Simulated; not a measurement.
Entries from a set of simulations; values are calculated unless marked as measured.

```
! title: VS2 (model structure) sheet: optical absorption
! method: DFT, PBE, plane-wave PAW, default files, scalar-relativistic, independent-particle optical response without local fields (and 2 further levels or steps)
! program: unnamed code
! settings of one run: response mesh 24×24×1, line width 0.15 eV, carrier damping 0.05 eV, cutoff 420 eV, Fermi-Dirac occupations, smearing width 0.05 eV, geometry relaxed, collinear spin, starting moments 2 0 0 μB
! cost: 3 runs, 79 s in all on 4 threads of Intel Xeon Platinum 8175M at 2.50GHz (Skylake/Cascade Lake), shared host (the runs of this entry)
! notes: The run is spin-polarised, with a total moment of 0.93 μB a cell (absolute 1.12). Values taken over the cell’s volume include its vacuum. The program’s warnings: optics band completion, optics on partly filled bands and structure snapped to symmetry. Bands touch or overlap by little at this level, so the carriers are few and their weight hangs on smearing, mesh and functional. The Fermi-Dirac width of 0.05 eV acts as an electron temperature of 580 K in the carriers’ term. The carriers’ damping of 0.05 eV is typed, not computed; it shapes the response at the lowest energies. The magnetic state comes from one start and need not be the lowest.
! gap on the path: 0 eV
! strongest absorbance peak: 3.79 eV
! peak absorbance: 21.0 %
CELL_PARAMETERS angstrom
3.17989 0.00000 0.00000
1.58995 2.75387 0.00000
0.00000 0.00000 17.98000
ATOMIC_POSITIONS crystal
V 0.66667 0.66667 0.50000
S 0.00000 0.00000 0.58280
S 0.00000 0.00000 0.41720
```

[Logs are printed without paths, hosts, clocks, repeated set-up lines and the standing remarks that a program may print on its own settings, such as how far it seeks lower states.]

[Hosts, paths, dates, database ids (printed as entryN), source tags and the programs' standing remarks are cut or masked in the printed files.]
